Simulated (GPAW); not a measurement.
# Bands by layer and vacuum level of monolayer T-PbI2

Wanted: the bands by layer, the work function or ionisation potential, and valence spectra of monolayer T-PbI2. Spin–orbit coupling is left out of the bands unless a step names it.

Method: DFT, PBEsol, PAW datasets of GPAW, plane waves, scalar-relativistic, in GPAW 26.7.0.

### 1. Set-up

Symmetry: P-3m1, No. 164, trigonal system. Conventional cell: a = 4.555 Å, b = 4.555 Å, c = 6.977 Å, α = 90.00°, β = 90.00°, γ = 120.00°. Nearest to Pb lie 6 I at 3.21 Å. Nearest to I lie 3 Pb at 3.21 Å. Farther neighbours and most contacts between anions are not listed.

Coordinates:

```xyz
3
Lattice="4.5550 0.0000 0.0000 -2.2775 3.9447 0.0000 0.0000 0.0000 6.9770" Properties=species:S:1:pos:R:3 pbc="T T T"
Pb    0.0000    0.0000    0.0000
I     2.2775    1.3149    5.1281
I     0.0000    2.6298    1.8489
```

### 2. The crystal that the slab is cut from

The crystal itself, as given and without relaxation, is the reference for what the surface changes.

run.py reads:

```python
import json
import numpy as np
from ase import Atoms
from ase.parallel import paropen
from gpaw import GPAW, PW, FermiDirac, Mixer, MixerDif, setup_paths

setup_paths.insert(0, '.')
atoms = Atoms(['Pb', 'I', 'I'],
              cell=[[4.555, 0.0, 0.0], [-2.2775, 3.944746, 0.0], [0.0, 0.0, 6.977]],
              scaled_positions=[[0.0, 0.0, 0.0], [0.666667, 0.333333, 0.735], [0.333333, 0.666667, 0.265]],
              pbc=(True, True, True))
params = dict(mode=PW(420),
              xc='PBEsol',
              kpts={'size': (6, 6, 4), 'gamma': True},
              occupations=FermiDirac(0.02),
              nbands=-4,
              maxiter=200,
              txt='gs.txt')
atoms.calc = calc = GPAW(**params)
atoms.get_potential_energy()
ef = calc.get_fermi_level()
nk, ns = len(calc.get_ibz_k_points()), calc.get_number_of_spins()
out = dict(free=atoms.get_potential_energy(force_consistent=True), ef=ef, nel=calc.get_number_of_electrons(), cell=atoms.cell[:], frac=atoms.get_scaled_positions(wrap=False),
           eig=[[calc.get_eigenvalues(k, s) for k in range(nk)] for s in range(ns)], forces=atoms.get_forces(apply_constraint=False))
with paropen('out.json', 'w') as f:
    json.dump(out, f, default=lambda a: a.tolist())
```

Command:

```
> gpaw-setup -f PBEsol Pb > setup.log
> gpaw-setup -f PBEsol I > setup.log
> OMP_NUM_THREADS=1 mpirun -n 4 gpaw python run.py > run.log
```

Numbers of over 12 decimals in the logs are rounded to 6 here.

What it wrote:

```text
__  _  _
 | _ |_)|_||  |
 |__||  | ||/\| - 26.7.0

units:  Angstrom and eV
cores:  4
OpenMP: True

Versions:

Paths:

Git-hashes:

OMP_NUM_THREADS: 1

Environment variables:
  GPAW_CPUPY:          False
  GPAW_DEBUG:          False
  GPAW_MPI_BACKEND:    cgpaw
  GPAW_MPI_OPTIONS:    None
  GPAW_NO_C_EXTENSION: False
  GPAW_NO_GPU_MPI:     False
  GPAW_TRACE:          False
  GPAW_USE_GPUS:       False

Input parameters:
  mode=PW(ecut=420.0),
  kpts=MonkhorstPack(size=(6, 6, 4), gamma=True),
  maxiter=200,
  nbands=-4,
  occupations=Occupations(name='fermi-dirac', width=0.02, fixmagmom=False),
  xc=XC(name='PBEsol')

Diagonalizing LCAO Hamiltonian
Converting LCAO to pw mode

             I

         I

       Pb

Atoms  # Å, Bohr magnetons
|   | symbol |         x |        y |        z |    initial magnetic moments |
|---|--------|-----------|----------|----------|-----------------------------|
| 0 |     Pb |  0.000000 | 0.000000 | 0.000000 | ( 0.0000,  0.0000,  0.0000) |
| 1 |      I |  2.277502 | 1.314914 | 5.128095 | ( 0.0000,  0.0000,  0.0000) |
| 2 |      I | -0.000002 | 2.629832 | 1.848905 | ( 0.0000,  0.0000,  0.0000) |

Unit cell  # Å
| periodic |         x |        y |        z |  lengths |     angles |
|----------|-----------|----------|----------|----------|------------|
|      yes |  4.555000 | 0.000000 | 0.000000 | 4.555000 |  90.000000 |
|      yes | -2.277500 | 3.944746 | 0.000000 | 4.555000 |  90.000000 |
|      yes |  0.000000 | 0.000000 | 6.977000 | 6.977000 | 119.999998 |

Number of symmetries: 2
Symmetry operations  # r_c * U_cc + t_c -> r_c
|   | kind |            matrix            |
|---|------|------------------------------|
| 0 |  E   |  1, 0, 0,  0, 1, 0,  0, 0, 1 |
| 1 |  i   | -1, 0, 0,  0,-1, 0,  0, 0,-1 |

BZ-sampling:
  Number of BZ points: 144
  Number of IBZ points: 76

  Monkhorst-Pack size: [6, 6, 4]
  Monkhorst-Pack shift: [0.083333, 0.083333, 0.125]

K-points  # in reciprocal-cell coordinates
|     |                                coordinates |     weight |
|-----|--------------------------------------------|------------|
|   0 | (  0.00000000,   0.00000000,   0.00000000) | 0.00694444 |
|   1 | (  0.00000000,   0.00000000,   0.25000000) | 0.01388889 |
|   2 | (  0.00000000,   0.00000000,   0.50000000) | 0.00694444 |
|   3 | (  0.00000000,   0.16666667,  -0.25000000) | 0.01388889 |
|   4 | (  0.00000000,   0.16666667,   0.00000000) | 0.01388889 |
|   5 | (  0.00000000,   0.16666667,   0.25000000) | 0.01388889 |
|   6 | (  0.00000000,   0.16666667,   0.50000000) | 0.01388889 |
|   7 | (  0.00000000,   0.33333333,  -0.25000000) | 0.01388889 |
|   8 | (  0.00000000,   0.33333333,   0.00000000) | 0.01388889 |
|   9 | (  0.00000000,   0.33333333,   0.25000000) | 0.01388889 |
| ... |                                            |            |
|  75 | (  0.50000000,   0.50000000,   0.50000000) | 0.00694444 |

Plane wave coefficients: 2464
Cutoff: 420.0 eV

Spin-components: 1 (collinear spins)
Bands:           18
Projectors:      16
Spin-degeneracy: 2
Datatype:        complex128

  Storage: CPU
  Wave functions: 53_691_264 bytes (13_422_816 per core)
  Projectors: 68_605_504 bytes (17_151_376 per core)

Parallelization:
  kpt:    4
  domain: 1
  band:   1

Density:
  Valence electrons: 28.0
  Components: 1
  Grid points: [24 24 35]
  Charge: 0.0  # |e|

Potential:
  Grid points: [24 24 35]

species:
  Pb:
    name:    Lead
    Z:       82.0
    valence: 14
    core:    68
    charge:  0.0  # [|e|]
    compensation charges:
      type: gauss
      rc: 0.38  # [Å]
      lmax: 2
    cutoffs:
      filter: 2.36  # [Å]
      core: 2.43  # [Å]
    projectors
    | kind |    occ | energy [eV] | rcut [Å] |
    |------|--------|-------------|----------|
    |   6s |  2.000 |     -12.024 |    1.259 |
    |   6p |  2.000 |      -3.525 |    1.275 |
    |   5d | 10.000 |     -21.194 |    1.217 |
    |    s |        |      15.187 |    1.259 |
    |    p |        |      23.686 |    1.275 |
    |    d |        |       6.017 |    1.217 |

    Using partial waves for Pb as LCAO basis

  I:
    name:    Iodine
    Z:       53.0
    valence: 7
    core:    46
    charge:  0.0  # [|e|]
    compensation charges:
      type: gauss
      rc: 0.37  # [Å]
      lmax: 2
    cutoffs:
      filter: 2.06  # [Å]
      core: 2.90  # [Å]
    projectors
    | kind |    occ | energy [eV] | rcut [Å] |
    |------|--------|-------------|----------|
    |   5s |  2.000 |     -17.423 |    1.164 |
    |   5p |  5.000 |      -7.100 |    1.164 |
    |    s |        |       9.788 |    1.164 |
    |    p |        |      20.112 |    1.164 |
    |    d |        |       0.000 |    1.164 |

    Using partial waves for I as LCAO basis

Reference energy: -954042.994827  # eV

eigensolver:
  PPCG
  Converge bands: occupied
  niter=2

density mixing:
  MSR1-Mixer
  Pratt-step length: 0.05
  Maximum mixing coefficient: 0.75
  Old densities: 10
  SVD Regularization: 0.005
  Good broyden scale: 1.0
  Trust region scale: 1.0
  Backstep threshold: 4.0
  History deletion threshold: 6.0
  Fourier metric: weight=20.0, sigma=0.015

occupation numbers:
  Fermi-Dirac:
    width: 0.0200  # eV

poisson solver:
  ecut: 3360.0  # eV

xc functional:
  name: PBEsol with 2 nearest neighbor stencil

Initialization done in: 2.295 s

convergence criteria:
- Maximum [total energy] change in last 3 cyles: 0.0005 eV / valence electron
- Maximum integral of absolute [dens]ity change: 0.0001 electrons / valence electron
- Maximum integral of absolute [eigenst]ate change: 4e-08 eV^2 / valence electron
maximum number of iterations: 200

SCF iterations
|iter     |     time |      energy | eigst |  dens |
|---------|----------|-------------|-------|-------|
|iter:   1|       0s |   -9.622387 | -0.25 |       |
|iter:   2|       1s |   -9.586404 | -2.11 | -1.41 |
|iter:   3|       3s |   -9.473588 | -1.93 | -1.46 |
|iter:   4|       5s |   -9.470893 | -3.04 | -1.93 |
|iter:   5|       7s |   -9.471268c| -4.60 | -2.45 |
|iter:   6|       8s |   -9.471278c| -5.85 | -3.42 |
|iter:   7|      10s |   -9.471280c| -6.89 | -3.89 |
|iter:   8|      12s |   -9.471280c| -7.70c| -4.35c|

Converged in 8 steps
SCF loop duration: 13.839 s (1.730 s/step)
Energy contributions relative to reference atoms: (reference = -954042.994827)

Energy contributions:
  Kinetic:          19.907067
  Coulomb:         -20.720315
  Zero:             -0.023566
  External:          0.000000
  Xc:               -8.634466
  Entropy:          -0.000000
  Spinorbit:         0.000000
  ----------------------------
  Free energy:      -9.471280
  Extrapolated:     -9.471280

dipole moment: (-9.650346, -16.714891, -29.563322)  # |e|*Ang

Fermi level: 3.897
Eigenvalues  # (at kpt = [0.000, 0.000, 0.000])
| band index |      eig [eV] | occ [0-2] |
|------------|---------------|-----------|
|          0 |       -13.466 |     2.000 |
|        ... |               |           |
|          6 |        -8.915 |     2.000 |
|          7 |        -4.296 |     2.000 |
|          8 |         1.406 |     2.000 |
|          9 |         1.540 |     2.000 |
|         10 |         1.540 |     2.000 |
|         11 |         1.638 |     2.000 |
|         12 |         1.638 |     2.000 |
|         13 |         1.858 |     2.000 |
|         14 |         4.937 |     0.000 |
|         15 |         5.880 |     0.000 |
|         16 |         5.880 |     0.000 |
|         17 |         8.853 |     0.000 |

Gap: 2.099 eV
Transition (v -> c):
  (s=0, k=2, n=13, [0.00, 0.00, 0.50]) -> (s=0, k=2, n=14, [0.00, 0.00, 0.50])
No difference between direct/indirect transitions

Forces  # eV/Ang
|        x |        y |        z |
|----------|----------|----------|
|  0.00000 |  0.00000 |  0.00000 |  # Pb   0
| -0.00001 |  0.00001 | -0.00451 |  # I    1
|  0.00001 | -0.00001 |  0.00451 |  # I    2

Force computation time: 0.109  # s
```

It took 19 s on 4 MPI ranks of Intel Xeon Platinum 8259CL at 2.50GHz (Skylake/Cascade Lake), shared host.

This step gave:

- free energy: -9.471 eV
- Fermi energy: 3.897 eV
- gap on the k-mesh: 2.099 eV

At this level the gap is 2.10 eV on the k-mesh of the self-consistent run, which can miss the band edges.

### 3. Relaxing the atoms

System of this step: PbI2. The cell holds 3 atoms: 2 I and 1 Pb. Cell: a = 4.555 Å, b = 4.555 Å, c = 18.698 Å, α = 90.0°, β = 90.0°, γ = 120.0°. It derives from PbI2. How the cell was made: sheets cut from a layered crystal; 1 sheet. Regions: L1, 1 atom (1 I); L2, 1 atom (1 Pb); L3, 1 atom (1 I). Vacuum lies along c.

Levels and vacuum steps follow bond lengths, so the atoms are relaxed first.

run.py reads:

```python
import json
import numpy as np
from ase import Atoms
from ase.parallel import paropen
from gpaw import GPAW, PW, FermiDirac, Mixer, MixerDif, setup_paths
from ase.constraints import FixAtoms
from ase.optimize import BFGS

setup_paths.insert(0, '.')
atoms = Atoms(['I', 'Pb', 'I'],
              cell=[[4.555, 0.0, 0.0], [-2.2775, 3.944746, 0.0], [0.0, 0.0, 18.69781]],
              scaled_positions=[[0.333333, 0.666667, 0.598884], [0.0, 0.0, 0.5], [0.666667, 0.333333, 0.401116]],
              pbc=(True, True, True))
params = dict(mode=PW(420),
              xc='PBEsol',
              kpts={'size': (6, 6, 1), 'gamma': True},
              occupations=FermiDirac(0.02),
              nbands=-8,
              maxiter=200,
              txt='gs.txt',
              mixer=Mixer(0.05, 8, 80))
atoms.calc = calc = GPAW(**params)
opt = BFGS(atoms, trajectory='relax.traj', logfile='relax.log')
done = opt.run(fmax=0.03, steps=45)
atoms.get_potential_energy()
ef = calc.get_fermi_level()
nk, ns = len(calc.get_ibz_k_points()), calc.get_number_of_spins()
out = dict(free=atoms.get_potential_energy(force_consistent=True), ef=ef, nel=calc.get_number_of_electrons(), cell=atoms.cell[:], frac=atoms.get_scaled_positions(wrap=False),
           eig=[[calc.get_eigenvalues(k, s) for k in range(nk)] for s in range(ns)], forces=atoms.get_forces(apply_constraint=False), done=bool(done))
out['v'] = calc.get_electrostatic_potential().mean(axis=(0, 1))
with paropen('out.json', 'w') as f:
    json.dump(out, f, default=lambda a: a.tolist())
```

Command:

```
> gpaw-setup -f PBEsol I > setup.log
> gpaw-setup -f PBEsol Pb > setup.log
> OMP_NUM_THREADS=1 mpirun -n 4 gpaw python run.py > run.log
```

What it wrote:

```text
__  _  _
 | _ |_)|_||  |
 |__||  | ||/\| - 26.7.0

units:  Angstrom and eV
cores:  4
OpenMP: True

Versions:

Paths:

Git-hashes:

OMP_NUM_THREADS: 1

Environment variables:
  GPAW_CPUPY:          False
  GPAW_DEBUG:          False
  GPAW_MPI_BACKEND:    cgpaw
  GPAW_MPI_OPTIONS:    None
  GPAW_NO_C_EXTENSION: False
  GPAW_NO_GPU_MPI:     False
  GPAW_TRACE:          False
  GPAW_USE_GPUS:       False

Input parameters:
  mode=PW(ecut=420.0),
  kpts=MonkhorstPack(size=(6, 6, 1), gamma=True),
  maxiter=200,
  mixer=Pulay(name='pulay', nmaxold=8, beta=0.05, weight=80, sigma=0.015, g_ss=None),
  nbands=-8,
  occupations=Occupations(name='fermi-dirac', width=0.02, fixmagmom=False),
  xc=XC(name='PBEsol')

Diagonalizing LCAO Hamiltonian
Converting LCAO to pw mode

         I

       Pb

             I

Atoms  # Å, Bohr magnetons
|   | symbol |         x |        y |         z |    initial magnetic moments |
|---|--------|-----------|----------|-----------|-----------------------------|
| 0 |      I | -0.000002 | 2.629832 | 11.197819 | ( 0.0000,  0.0000,  0.0000) |
| 1 |     Pb |  0.000000 | 0.000000 |  9.348905 | ( 0.0000,  0.0000,  0.0000) |
| 2 |      I |  2.277502 | 1.314914 |  7.499991 | ( 0.0000,  0.0000,  0.0000) |

Unit cell  # Å
| periodic |         x |        y |         z |   lengths |     angles |
|----------|-----------|----------|-----------|-----------|------------|
|      yes |  4.555000 | 0.000000 |  0.000000 |  4.555000 |  90.000000 |
|      yes | -2.277500 | 3.944746 |  0.000000 |  4.555000 |  90.000000 |
|      yes |  0.000000 | 0.000000 | 18.697810 | 18.697810 | 119.999998 |

Number of symmetries: 2
Symmetry operations  # r_c * U_cc + t_c -> r_c
|   | kind |            matrix            |
|---|------|------------------------------|
| 0 |  E   |  1, 0, 0,  0, 1, 0,  0, 0, 1 |
| 1 |  i   | -1, 0, 0,  0,-1, 0,  0, 0,-1 |

BZ-sampling:
  Number of BZ points: 36
  Number of IBZ points: 20

  Monkhorst-Pack size: [6, 6, 1]
  Monkhorst-Pack shift: [0.083333, 0.083333, 0.0]

K-points  # in reciprocal-cell coordinates
|     |                                coordinates |     weight |
|-----|--------------------------------------------|------------|
|   0 | (  0.00000000,   0.00000000,   0.00000000) | 0.02777778 |
|   1 | (  0.00000000,   0.16666667,   0.00000000) | 0.05555556 |
|   2 | (  0.00000000,   0.33333333,   0.00000000) | 0.05555556 |
|   3 | (  0.00000000,   0.50000000,   0.00000000) | 0.02777778 |
|   4 | (  0.16666667,  -0.33333333,   0.00000000) | 0.05555556 |
|   5 | (  0.16666667,  -0.16666667,   0.00000000) | 0.05555556 |
|   6 | (  0.16666667,   0.00000000,   0.00000000) | 0.05555556 |
|   7 | (  0.16666667,   0.16666667,   0.00000000) | 0.05555556 |
|   8 | (  0.16666667,   0.33333333,   0.00000000) | 0.05555556 |
|   9 | (  0.16666667,   0.50000000,   0.00000000) | 0.05555556 |
| ... |                                            |            |
|  19 | (  0.50000000,   0.50000000,   0.00000000) | 0.02777778 |

Plane wave coefficients: 6621
Cutoff: 420.0 eV

Spin-components: 1 (collinear spins)
Bands:           22
Projectors:      16
Spin-degeneracy: 2
Datatype:        complex128

  Storage: CPU
  Wave functions: 46_611_840 bytes (11_652_960 per core)
  Projectors: 48_730_560 bytes (12_182_640 per core)

Parallelization:
  kpt:    4
  domain: 1
  band:   1

Density:
  Valence electrons: 28.0
  Components: 1
  Grid points: [24 24 90]
  Charge: 0.0  # |e|

Potential:
  Grid points: [24 24 90]

species:
  I:
    name:    Iodine
    Z:       53.0
    valence: 7
    core:    46
    charge:  0.0  # [|e|]
    compensation charges:
      type: gauss
      rc: 0.37  # [Å]
      lmax: 2
    cutoffs:
      filter: 2.06  # [Å]
      core: 2.90  # [Å]
    projectors
    | kind |    occ | energy [eV] | rcut [Å] |
    |------|--------|-------------|----------|
    |   5s |  2.000 |     -17.423 |    1.164 |
    |   5p |  5.000 |      -7.100 |    1.164 |
    |    s |        |       9.788 |    1.164 |
    |    p |        |      20.112 |    1.164 |
    |    d |        |       0.000 |    1.164 |

    Using partial waves for I as LCAO basis

  Pb:
    name:    Lead
    Z:       82.0
    valence: 14
    core:    68
    charge:  0.0  # [|e|]
    compensation charges:
      type: gauss
      rc: 0.38  # [Å]
      lmax: 2
    cutoffs:
      filter: 2.36  # [Å]
      core: 2.43  # [Å]
    projectors
    | kind |    occ | energy [eV] | rcut [Å] |
    |------|--------|-------------|----------|
    |   6s |  2.000 |     -12.024 |    1.259 |
    |   6p |  2.000 |      -3.525 |    1.275 |
    |   5d | 10.000 |     -21.194 |    1.217 |
    |    s |        |      15.187 |    1.259 |
    |    p |        |      23.686 |    1.275 |
    |    d |        |       6.017 |    1.217 |

    Using partial waves for Pb as LCAO basis

Reference energy: -954042.994827  # eV

eigensolver:
  PPCG
  Converge bands: occupied
  niter=2

density mixing:
  Pulay-Mixer
  Linear mixing parameters: 0.05
  Old densities: 8
  Fourier metric: weight=80, sigma=0.015

occupation numbers:
  Fermi-Dirac:
    width: 0.0200  # eV

poisson solver:
  ecut: 3360.0  # eV

xc functional:
  name: PBEsol with 2 nearest neighbor stencil

Initialization done in: 3.023 s

convergence criteria:
- Maximum [total energy] change in last 3 cyles: 0.0005 eV / valence electron
- Maximum integral of absolute [dens]ity change: 0.0001 electrons / valence electron
- Maximum integral of absolute [eigenst]ate change: 4e-08 eV^2 / valence electron
maximum number of iterations: 200

SCF iterations
|iter     |     time |      energy | eigst |  dens |
|---------|----------|-------------|-------|-------|
|iter:   1|       0s |   -9.590729 | -0.27 |       |
|iter:   2|       2s |   -9.553251 | -2.16 | -1.40 |
|iter:   3|       3s |   -9.442792 | -2.24 | -1.45 |
|iter:   4|       5s |   -9.439484 | -2.87 | -1.68 |
|iter:   5|       6s |   -9.433741c| -3.67 | -1.78 |
|iter:   6|       8s |   -9.440233c| -3.57 | -2.14 |
|iter:   7|       9s |   -9.433731c| -3.51 | -2.20 |
|iter:   8|      11s |   -9.433899c| -5.18 | -3.00 |
|iter:   9|      12s |   -9.433648c| -5.56 | -2.86 |
|iter:  10|      14s |   -9.433647c| -6.66 | -3.65 |
|iter:  11|      15s |   -9.433640c| -6.07 | -3.64 |
|iter:  12|      17s |   -9.433640c| -7.61c| -4.08c|

Converged in 12 steps
SCF loop duration: 17.563 s (1.464 s/step)
Energy contributions relative to reference atoms: (reference = -954042.994827)

Energy contributions:
  Kinetic:          19.917478
  Coulomb:         -20.875494
  Zero:             -0.024019
  External:          0.000000
  Xc:               -8.451605
  Entropy:           0.000000
  Spinorbit:         0.000000
  ----------------------------
  Free energy:      -9.433640
  Extrapolated:     -9.433640

dipole moment: (-9.650782, -16.715646, 0.000178)  # |e|*Ang

Fermi level: -1.502
Eigenvalues  # (at kpt = [0.000, 0.000, 0.000])
| band index |      eig [eV] | occ [0-2] |
|------------|---------------|-----------|
|          0 |       -18.918 |     2.000 |
|        ... |               |           |
|          6 |       -14.451 |     2.000 |
|          7 |        -9.633 |     2.000 |
|          8 |        -4.194 |     2.000 |
|          9 |        -3.949 |     2.000 |
|         10 |        -3.949 |     2.000 |
|         11 |        -3.692 |     2.000 |
|         12 |        -3.692 |     2.000 |
|         13 |        -3.475 |     2.000 |
|         14 |        -0.667 |     0.000 |
|         15 |         0.349 |     0.000 |
|         16 |         0.349 |     0.000 |
|         17 |         2.625 |     0.000 |
|         18 |         2.961 |     0.000 |
|         19 |         3.560 |     0.000 |
|         20 |         4.110 |     0.000 |
|         21 |         4.747 |     0.000 |

Gap: 2.437 eV
Transition (v -> c):
  (s=0, k=5, n=13, [0.17, -0.17, 0.00]) -> (s=0, k=0, n=14, [0.00, 0.00, 0.00])
Direct/indirect transitions are different
Direct gap: 2.807 eV
Transition at: (s=0, k=0, n=13, [0.00, 0.00, 0.00])

Forces  # eV/Ang
|        x |        y |        z |
|----------|----------|----------|
|  0.00000 | -0.00001 |  0.00620 |  # I    0
|  0.00000 |  0.00000 |  0.00000 |  # Pb   1
| -0.00000 |  0.00001 | -0.00620 |  # I    2

Force computation time: 0.130  # s
```

It took 23 s on 4 MPI ranks.

No atom moved by 0.005 Å in the relaxation.

Numbers from this step:

```
free energy                                                         : -9.434 eV
Fermi energy                                                        : -1.502 eV
gap on the k-mesh                                                   : 2.437 eV
ionisation potential, upper face                                    : 6.352 eV
upper vacuum level less the lowest empty level (Kohn–Sham affinity) : 3.915 eV
ionisation potential, lower face                                    : 6.352 eV
```

(Continued in part 2 of 2.)

[Logs are printed without paths, hosts, clocks, repeated set-up lines and the standing remarks that a program may print on its own settings, such as how far it seeks lower states.]

[Hosts, paths, dates, database ids (printed as entryN), source tags and the programs' standing remarks are cut or masked in the printed files.]

[Maps of the electrostatic potential energy from the unnamed code leave out the sawtooth potential of an applied field or a dipole correction, so their vacuum need not be flat; work functions include it.]
